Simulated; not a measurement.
## GdO: which magnetic order is lowest

A self-consistent run ends on one state, which hangs on the start. Several orders of GdO are therefore started and their energies compared.

Method: LDA with U = 6 eV on Gd f; plane-wave spin-polarised DFT, collinear, default PAW files, self-consistent single point.

## 1. The starting structure

It takes space group F-43m (No. 216, cubic). Conventional cell: a = 5.400 Å, b = 5.400 Å, c = 5.400 Å, α = 90.00°, β = 90.00°, γ = 90.00°. Gd has 4 O at 2.34 Å nearest. Nearest to O lie 4 Gd at 2.34 Å. Farther neighbours and most contacts between anions are not listed.

## 2. Run 1 (ferro +)

The first start has every moment pointing the same way.

The input, input.yaml:

```yaml
crystal:
  lattice:
    - [0.0, 2.7, 2.7]
    - [2.7, 0.0, 2.7]
    - [2.7, 2.7, 0.0]
  atoms:
    - { symbol: Gd, position: [0.0, 0.0, 0.0], spin: 7.0 }
    - { symbol: O, position: [0.25, 0.25, 0.25] }
magnetization:
  spin_polarized: true
kpoints:
  mp_grid: { grid: [10, 10, 10] }
hamiltonian:
  xc: lda
  hubbard: { sites: [{ species: Gd, l: f, u_eff: 6.0 }] }
scf:
  occupations: { method: fermi_dirac, width: 0.1 }
  lower_state_search: "off"
checkpoint:
  write: ground.run
  compress: false
  write_wavefunctions: false
  write_every: 100000
```

Command:

```bash
> dft run input.yaml --threads 2 --pin off --max-ram 5120MiB --backend cpu --events-out ev --progress --plain --runs-dir out
```

Numbers of over 12 decimals in the logs are rounded to 6 here.

Output:

```text
Gd: projections on atomic orbitals take those of the free atom [Kr 4d10] 4f7 5s2 5p6 5d1 6s2, of charge +0.00 (hamiltonian.pseudopotentials.projection_atoms); the dataset's partial waves leave at most 2.5e-4 of an orbital's norm unspanned inside its sphere
O: projections on atomic orbitals take those of the free atom [He] 2s2 2p4, of charge +0.00 (hamiltonian.pseudopotentials.projection_atoms); the dataset's partial waves leave at most 1.9e-8 of an orbital's norm unspanned inside its sphere
Engine: dft, aarch64-unknown-linux-gnu
Pseudopotentials: kind: paw
Pseudopotential: Gd, paw, valence charge 18, recommended cutoff 420 eV (normal), Gd.paw
Pseudopotential: O, paw, valence charge 6, recommended cutoff 420 eV (normal), O.paw
Functional definition: SPW92
  exchange = slater_x
  correlation = pw_c
Crystal: 2 atoms, lattice volume = 39.366 Å³
Basis set: ecut = 420 eV, 749 PW (Γ)
Bands: 20, of which v1, the nominal top of the filled ones, is band 12 counted from 1 (11 counted from 0)
Symmetry: 24 space group operations
Space group: F-43m (ITA 216), of the structure as read, at distance tolerance 3.4e-5 Å
Magnetic group: BNS 216.74 (UNI 1576), of the structure as read, at distance tolerance 3.4e-5 Å
k-points: 47 of 1000 (time reversal used)
Non-local potential: Gd, projectors of the file, l = 0: 3, l = 1: 2, l = 2: 2, l = 3: 3
Non-local potential: O, projectors of the file, l = 0: 2, l = 1: 2, l = 2: 1
PAW form: soft (Blöchl's): semilocal exchange-correlation on the pseudo side does not see the compensation charge
PAW frozen core: Gd, regenerated for the run's functional, and the local potential with it (the file was generated under x = pbe(κ = 0.804, μ = 0.219515), c = pbe(β = 0.066725))
PAW frozen core: O, regenerated for the run's functional, and the local potential with it (the file was generated under x = pbe(κ = 0.804, μ = 0.219515), c = pbe(β = 0.066725))
PAW one-centre angular grid: Gd, 590 points (default); XC on 64 Gauss nodes
PAW one-centre angular grid: O, 110 points (default); XC on 64 Gauss nodes
Initial density: superposition of atomic densities (chi_scale 0.1, normalization cell, long waves kept (reshape's long-wave potential 0.00 eV rms))
Starting moments: Σ|m| = 7 μB on 1 of 2 sites
Initial wavefunctions: pseudopotential atomic-orbital guess
Functional: x = slater, c = lda
SCF iter   1: F=—  HF=-9682.253457 eV  |F-HF|=—  |Δ(HF+E_count)|=         —  Δρ=2.39e-1 (↑2.39e-1 ↓2.39e-1)  dr2=3.02e0  dr2_m=1.98e1  M=7.431 μB ∫|m|=7.641 μB  β_m=1.00  ethr=3.10e-3  ⟨swp⟩=5.0  Hψ=7926  notcnv=0
preconditioner: auto → Kerker (q_TF=auto, 2.512 Å⁻¹)  [metal: Δε(μ)=0.012 eV  Ē_g=13.918 eV  σ=0.100 eV  W_gap=0.03  n_scr=14 (ndim 8)  ℏωp=27.8 eV  f_vac=0.000  D(μ)=2.31/eV (n_scr^D=14)]
spin=Collinear: Kerker preconditioning applied to the charge; magnetization (m = ρ↑ − ρ↓) channel mixes plain (no charge-response kernel on spin).
SCF iter   2: F=—  HF=-9679.004959 eV  |F-HF|=—  |Δ(HF+E_count)|=    3.25e0  Δρ=3.96e-2 (↑2.49e-2 ↓3.96e-2)  dr2=3.08e-1  dr2_m=2.58e-1  M=7.648 μB ∫|m|=7.750 μB  β_m=1.00  ethr=3.10e-3  ⟨swp⟩=2.9  Hψ=4683  notcnv=0
SCF iter   3: F=—  HF=-9681.469208 eV  |F-HF|=—  |Δ(HF+E_count)|=    2.46e0  Δρ=1.17e-2 (↑1.17e-2 ↓1.08e-2)  dr2=1.18e-1  dr2_m=4.10e-3  M=7.708 μB ∫|m|=7.771 μB  β_m=1.00  ethr=1.28e-3  ⟨swp⟩=2.0  Hψ=3854  notcnv=0
SCF iter   4: F=—  HF=-9683.138534 eV  |F-HF|=—  |Δ(HF+E_count)|=    1.67e0  Δρ=6.17e-3 (↑6.17e-3 ↓4.85e-3)  dr2=4.40e-2  dr2_m=1.18e-3  M=7.762 μB ∫|m|=7.804 μB  β_m=1.00  ethr=4.90e-4  ⟨swp⟩=2.0  Hψ=3789  notcnv=0
SCF iter   5: F=—  HF=-9683.965476 eV  |F-HF|=—  |Δ(HF+E_count)|=   8.27e-1  Δρ=3.42e-3 (↑3.42e-3 ↓1.95e-3)  dr2=5.75e-3  dr2_m=9.86e-4  M=7.793 μB ∫|m|=7.826 μB  β_m=0.30  ethr=1.83e-4  ⟨swp⟩=2.1  Hψ=3719  notcnv=0
Mixer restart at iter 5: flushing history
spin-set hold released at iteration 5 (site moments contracting): the magnetisation degrees of freedom join the quasi-Newton model from the next iteration; the mixer history was flushed
SCF iter   6: F=—  HF=-9684.352393 eV  |F-HF|=—  |Δ(HF+E_count)|=   3.87e-1  Δρ=2.75e-3 (↑2.75e-3 ↓1.69e-3)  dr2=3.73e-3  dr2_m=7.79e-4  M=7.797 μB ∫|m|=7.827 μB  β_m=0.65  ethr=2.40e-5  ⟨swp⟩=2.0  Hψ=3534  notcnv=0
SCF iter   7: F=—  HF=-9684.736484 eV  |F-HF|=—  |Δ(HF+E_count)|=   3.84e-1  Δρ=1.67e-3 (↑1.67e-3 ↓7.98e-4)  dr2=8.74e-4  dr2_m=4.60e-4  M=7.811 μB ∫|m|=7.833 μB  β_m=0.63  ethr=1.55e-5  ⟨swp⟩=2.5  Hψ=3908  notcnv=0
SCF iter   8: F=—  HF=-9684.736239 eV  |F-HF|=—  |Δ(HF+E_count)|=   2.44e-4  Δρ=5.63e-4 (↑4.60e-4 ↓5.63e-4)  dr2=3.54e-4  dr2_m=4.59e-5  M=7.812 μB ∫|m|=7.834 μB  β_m=0.68  ethr=3.64e-6  ⟨swp⟩=2.0  Hψ=3407  notcnv=0
SCF iter   9: F=—  HF=-9684.736298 eV  |F-HF|=—  |Δ(HF+E_count)|=   5.87e-5  Δρ=3.45e-4 (↑3.45e-4 ↓2.54e-4)  dr2=1.73e-4  dr2_m=1.02e-5  M=7.813 μB ∫|m|=7.835 μB  β_m=0.84  ethr=1.48e-6  ⟨swp⟩=1.8  Hψ=2732  notcnv=0
SCF iter  10: F=—  HF=-9684.736320 eV  |F-HF|=—  |Δ(HF+E_count)|=   2.20e-5  Δρ=1.99e-4 (↑1.99e-4 ↓1.91e-4)  dr2=6.14e-5  dr2_m=1.29e-6  M=7.814 μB ∫|m|=7.836 μB  β_m=0.83  ethr=7.21e-7  ⟨swp⟩=2.1  Hψ=2115  notcnv=0
SCF iter  11: F=—  HF=-9684.736320 eV  |F-HF|=—  |Δ(HF+E_count)|=   1.89e-7  Δρ=9.25e-5 (↑8.68e-5 ↓9.25e-5)  dr2=1.40e-5  dr2_m=2.84e-8  M=7.814 μB ∫|m|=7.836 μB  β_m=0.80  ethr=2.56e-7  ⟨swp⟩=2.0  Hψ=2402  notcnv=0
SCF iter  12: F=—  HF=-9684.736319 eV  |F-HF|=—  |Δ(HF+E_count)|=   1.07e-6  Δρ=1.53e-5 (↑9.84e-6 ↓1.53e-5)  dr2=2.56e-7  dr2_m=1.53e-8  M=7.814 μB ∫|m|=7.836 μB  β_m=0.90  ethr=5.82e-8  ⟨swp⟩=2.0  Hψ=2168  notcnv=0
SCF iter  13: F=-9684.736319 eV  HF=-9684.736319 eV  |F-HF|=2.64e-10  |Δ(HF+E_count)|=   2.38e-8  Δρ=2.03e-6 (↑1.70e-6 ↓2.03e-6)  dr2=3.26e-9  dr2_m=5.39e-10  M=7.814 μB ∫|m|=7.836 μB  ethr=4.17e-10  ⟨swp⟩=2.9  Hψ=3738  notcnv=0
SCF 1 converged in 13 iterations: F = -9684.736319 eV  dr2 = 3.26e-9
  greatest PAW one-centre occupation: 0.998 electrons in one spin orbital (limit 2), on the Gd atom at site 0 (counted from 0), in its partial waves of l = 0
SCF converged after 13 iterations
Magnetization: 7.8138 μB (15.9069 up, 8.0931 down)
Absolute magnetization: 7.8357 μB (∫|ρ↑−ρ↓|, with the PAW one-centre terms)
Spin contamination: 0.0088 ħ² per cell (⟨S²⟩ above its minimum at these occupations)
Per-site moments (μB) at R_I (Å): [(7.003418, 0.964536), (0.00355034, 0.964536)]
Free energy (F): -9684.736319 eV
Harris-Foulkes:  -9684.736319 eV  (|F-HF|=2.64e-10)
Internal energy: -9684.706755 eV  (E = F + TS)
E sigma→0 (E₀):  -9684.721537 eV
Entropy (-TS):   -0.029564 eV (-14.782 meV/atom)
Fermi energy:    12.321913 eV
--- Per-component energies (eV) ---
  E_band       = -59.536774
  E_kinetic    = 578.652251
  E_local      = -2489.561759  (includes V_loc(G=0)·N_el)
  E_nonlocal   = 342.156782
  E_hartree    = 1010.328859
  E_xc         = -304.979727
  E_vxc        = -347.184110  (∫ρ·V_xc dr)
  E_hubbard    = 0.105534  (on-site DFT+U / exact-exchange correction)
  E_vhub       = -20.866414  (the Hubbard potential's part of the band-sum identity)
  E_paw        = -6391.155620  (= ΣΔE_a)
  E_vpaw       = -143.392356  (= ΣTr[D̂ρ^β])
  E_aug_tail   = 0.002457  (compensation charges beyond the density's cutoff)
  E_ewald      = -2431.631488
  E_core_change = 1.375955  (= ΣΔE_core)
  E_smearing   = -0.029564  (= −TS)
  E_closure    = 0.000000  (closes the sum)
  Σ components = -9684.736319   (vs F -9684.736319, Δ=0.00e0)
Occupation matrices written to <dir>
```

It took 4.8 s on 2 threads of Arm Neoverse V2, shared host; peak memory 0.36 GiB.

Site moment by atom:

| atom | site moment (μB) |
| --- | --- |
| Gd1 | 7.00 |
| O2 | 0.00 |

The run ends ferromagnetic, with moments up to 7.00 μB.

## 3. Run 2 (antiferro q=(0,1/2,1/2) +−)

Wavevectors q are in fractions of the reciprocal vectors of the first cell as typed.

Opposed moments come next; the k mesh has the same density, so that energies compare.

This order needs a doubled cell of 4 atoms.

input.yaml, the sections that differ from step 2:

```yaml
crystal:
  lattice:
    - [0.0, 2.7, 2.7]
    - [5.4, 0.0, 5.4]
    - [5.4, 2.7, 2.7]
  atoms:
    - { symbol: Gd, position: [0.0, 0.0, 0.0], spin: 7.0 }
    - { symbol: Gd, position: [0.0, 0.5, 0.0], spin: -7.0 }
    - { symbol: O, position: [0.25, 0.0, 0.25] }
    - { symbol: O, position: [0.25, 0.5, 0.25] }
kpoints:
  mp_grid: { grid: [10, 5, 10] }
# magnetization, hamiltonian, scf, checkpoint: as in step 2
```

Output:

```text
[...]
Crystal: 4 atoms, lattice volume = 78.732 Å³
Basis set: ecut = 420 eV, 1523 PW (Γ)
Bands: 38, of which v1, the nominal top of the filled ones, is band 24 counted from 1 (23 counted from 0)
Symmetry: 8 space group operations
[...]
k-points: 63 of 500 (time reversal used)
[...]
Starting moments: Σ|m| = 14 μB on 2 of 4 sites
Starting magnetic order: antiferromagnet; a translation exchanges its spin sublattices: spin-degenerate at every k-point
[...]
SCF iter   1: F=—  HF=-19364.564538 eV  |F-HF|=—  |Δ(HF+E_count)|=         —  Δρ=2.39e-1 (↑2.39e-1 ↓2.39e-1)  dr2=6.58e0  dr2_m=3.95e1  M=0.000 μB ∫|m|=14.324 μB  β_m=1.00  ethr=3.10e-3  ⟨swp⟩=5.3  Hψ=8444  notcnv=0
[...]
SCF iter  14: F=-19369.322415 eV  HF=-19369.322415 eV  |F-HF|=7.84e-9  |Δ(HF+E_count)|=   3.13e-8  Δρ=2.09e-6 (↑2.09e-6 ↓2.09e-6)  dr2=2.55e-8  dr2_m=5.66e-11  M=0.000 μB ∫|m|=14.261 μB  ethr=2.08e-10  ⟨swp⟩=3.0  Hψ=4798  notcnv=0
SCF 1 converged in 14 iterations: F = -19369.322415 eV  dr2 = 2.55e-8
[...]
SCF converged after 14 iterations
Magnetization: 0.0000 μB (24.0000 up, 24.0000 down)
Absolute magnetization: 14.2631 μB (∫|ρ↑−ρ↓|, with the PAW one-centre terms)
[...]
Per-site moments (μB) at R_I (Å): [(6.879555, 0.964536), (-6.879555, 0.964536), (-4.802272352699569e-16, 0.964536), (3.7167916898593026e-16, 0.964536)]
Free energy (F): -19369.322415 eV
[...]
Internal energy: -19369.191822 eV  (E = F + TS)
E sigma→0 (E₀):  -19369.257118 eV
Entropy (-TS):   -0.130593 eV (-32.648 meV/atom)
Fermi energy:    12.210220 eV
[...]
Occupation matrices written to <dir>
```

Run time: 13 s. Hardware: 2 threads; peak memory 0.55 GiB.

Site moment by atom:

| atom | site moment (μB) |
| --- | --- |
| Gd1 | 6.88 |
| Gd2 | -6.88 |
| O3 | 0.00 |
| O4 | 0.00 |

The run ends antiferromagnetic, with moments up to 6.88 μB, 37.6 meV an atom above the first run in free energy.

## 4. Order 3, typed as antiferro q=(0,0,1/2) +−

A self-consistent run from these starting moments shows which magnetic state they lead to.

The cell is doubled to 4 atoms to hold this order.

This run holds the same structure in another cell (b 7.637 → 3.818 Å, c 6.614 → 7.637 Å, α 30.0 → 60.0°, β 54.7 → 60.0°).

input.yaml, the sections that differ from step 3:

```yaml
crystal:
  lattice:
    - [0.0, 2.7, 2.7]
    - [2.7, 0.0, 2.7]
    - [5.4, 5.4, 0.0]
  atoms:
    - { symbol: Gd, position: [0.0, 0.0, 0.0], spin: 7.0 }
    - { symbol: Gd, position: [0.0, 0.0, 0.5], spin: -7.0 }
    - { symbol: O, position: [0.25, 0.25, 0.125] }
    - { symbol: O, position: [0.25, 0.25, 0.625] }
kpoints:
  mp_grid: { grid: [10, 10, 5] }
# magnetization, hamiltonian, scf, checkpoint: as in step 3
```

Output:

```text
[...]
Crystal: 4 atoms, lattice volume = 78.732 Å³
Basis set: ecut = 420 eV, 1527 PW (Γ)
Bands: 38, of which v1, the nominal top of the filled ones, is band 24 counted from 1 (23 counted from 0)
Symmetry: 6 space group operations
[...]
k-points: 58 of 500 (time reversal used)
[...]
Starting moments: Σ|m| = 14 μB on 2 of 4 sites
[...]
Absolute magnetization: 15.1611 μB (∫|ρ↑−ρ↓|, with the PAW one-centre terms)
[...]
Per-site moments (μB) at R_I (Å): [(6.930766, 0.964536), (-6.930766, 0.964536), (-0.011675, 0.964536), (0.011675, 0.964536)]
Free energy (F): -19369.411304 eV
[...]
Internal energy: -19369.357492 eV  (E = F + TS)
E sigma→0 (E₀):  -19369.384398 eV
Entropy (-TS):   -0.053813 eV (-13.453 meV/atom)
Fermi energy:    12.272159 eV
[...]
Occupation matrices written to <dir>
[key lines of the parts left out:]
SCF converged after 13 iterations
Magnetization: 0.0000 μB (24.0000 up, 24.0000 down)
```

Elapsed: 10 s, on 2 threads; peak memory 0.52 GiB; 20 s of CPU time.

Site moment by atom:

| atom | site moment (μB) |
| --- | --- |
| Gd1 | 6.93 |
| Gd2 | -6.93 |
| O3 | -0.01 |
| O4 | 0.01 |

The run ends antiferromagnetic, with moments up to 6.93 μB, 15.3 meV an atom above the first run in free energy.

## 5. Energies of the orders

Lowest of the starts tried; no proof of the ground state. Ranking, by row:

| typed order | final state | order kept | energy over the lowest (meV an atom) | energy (meV a magnetic atom) | largest moment (μB) | net moment (μB a cell) | atoms |
| --- | --- | --- | --- | --- | --- | --- | --- |
| ferro + | ferromagnetic | yes | 0 | 0 | 7.003 | 7.814 | 2 |
| antiferro q=(0,0,1/2) +- | antiferromagnetic | yes | 15.33 | 30.67 | 6.931 | 0 | 4 |
| antiferro q=(0,1/2,1/2) +- | antiferromagnetic | yes | 37.56 | 75.11 | 6.88 | 0 | 4 |

## 6. Do the couplings give these energies?

Couplings from a run on the lowest state (constrained moments), for some of the shells:

| pair | distance (Å) | mean J (meV) | range within the shell (meV) |
| --- | --- | --- | --- |
| Gd–Gd | 3.82 | 3.14 | 0 |
| Gd–Gd | 5.40 | -0.240 | 0 |
| Gd–Gd | 6.61 | 0.0756 | 0 |
| Gd–Gd | 7.64 | 0.142 | 0 |
| Gd–Gd | 8.54 | -0.113 | 0 |
| Gd–Gd | 9.35 | -0.0184 | 0 |
| Gd–Gd | 10.10 | -0.0125 | 0 |

With E = −Σ J e·e over ordered pairs, summed pair by pair out to 10.80 Å, the orders cost (meV a magnetic atom):

| typed order | self-consistent | from the couplings |
| --- | --- | --- |
| ferro + | 0.0 | 0.0 |
| antiferro q=(0,0,1/2) +- | 30.7 | 33.0 |
| antiferro q=(0,1/2,1/2) +- | 75.1 | 48.3 |

## 7. Results

| Item | Value |
| --- | --- |
| lowest state found | ferromagnetic (typed ferro +) |
| largest site moment in that state | 7.00 μB |
| net moment a cell in that state | 7.81 μB |
| next state | antiferromagnetic, 30.7 meV a magnetic atom higher |

**Reading.** Of the runs that finished, the ferromagnetic state from the start «ferro +» lies lowest, with moments up to 7.00 μB, 31 meV a magnetic atom below the next, an antiferromagnetic state. The moments on Gd change by no more than 2 % between the orders, so they keep their size. The couplings rank the orders as the self-consistent runs do; the largest miss is 26.8 meV, on an order at 75.1 meV.

**Limits.** Only free energies at a smearing of 0.1 eV are compared; with states at the Fermi level the differences shift at zero width. Only the starts of this study were tried, which is no proof of the ground state: further patterns and wavevectors are not in the ranking. The cell is a database entry; whether it is the phase that this substance takes at low temperature was not checked, so the results belong to this structure alone. The program's own search for lower states was off in the run that this rests on. The 4f shell is half filled, so it carries no orbital moment to first order.

[Logs and program files are shortened in this print: banners, set-up blocks, solver, clock and traceback lines can be left out without a mark of their own.]

[Logs are printed without paths, hosts, clocks, repeated set-up lines and the standing remarks that a program may print on its own settings, such as how far it seeks lower states.]

[Hosts, paths, dates, database ids (printed as entryN), source tags and the programs' standing remarks are cut or masked in the printed files.]

[Where a cell is said to come from a database of computed structures, the database is the Materials Project.]
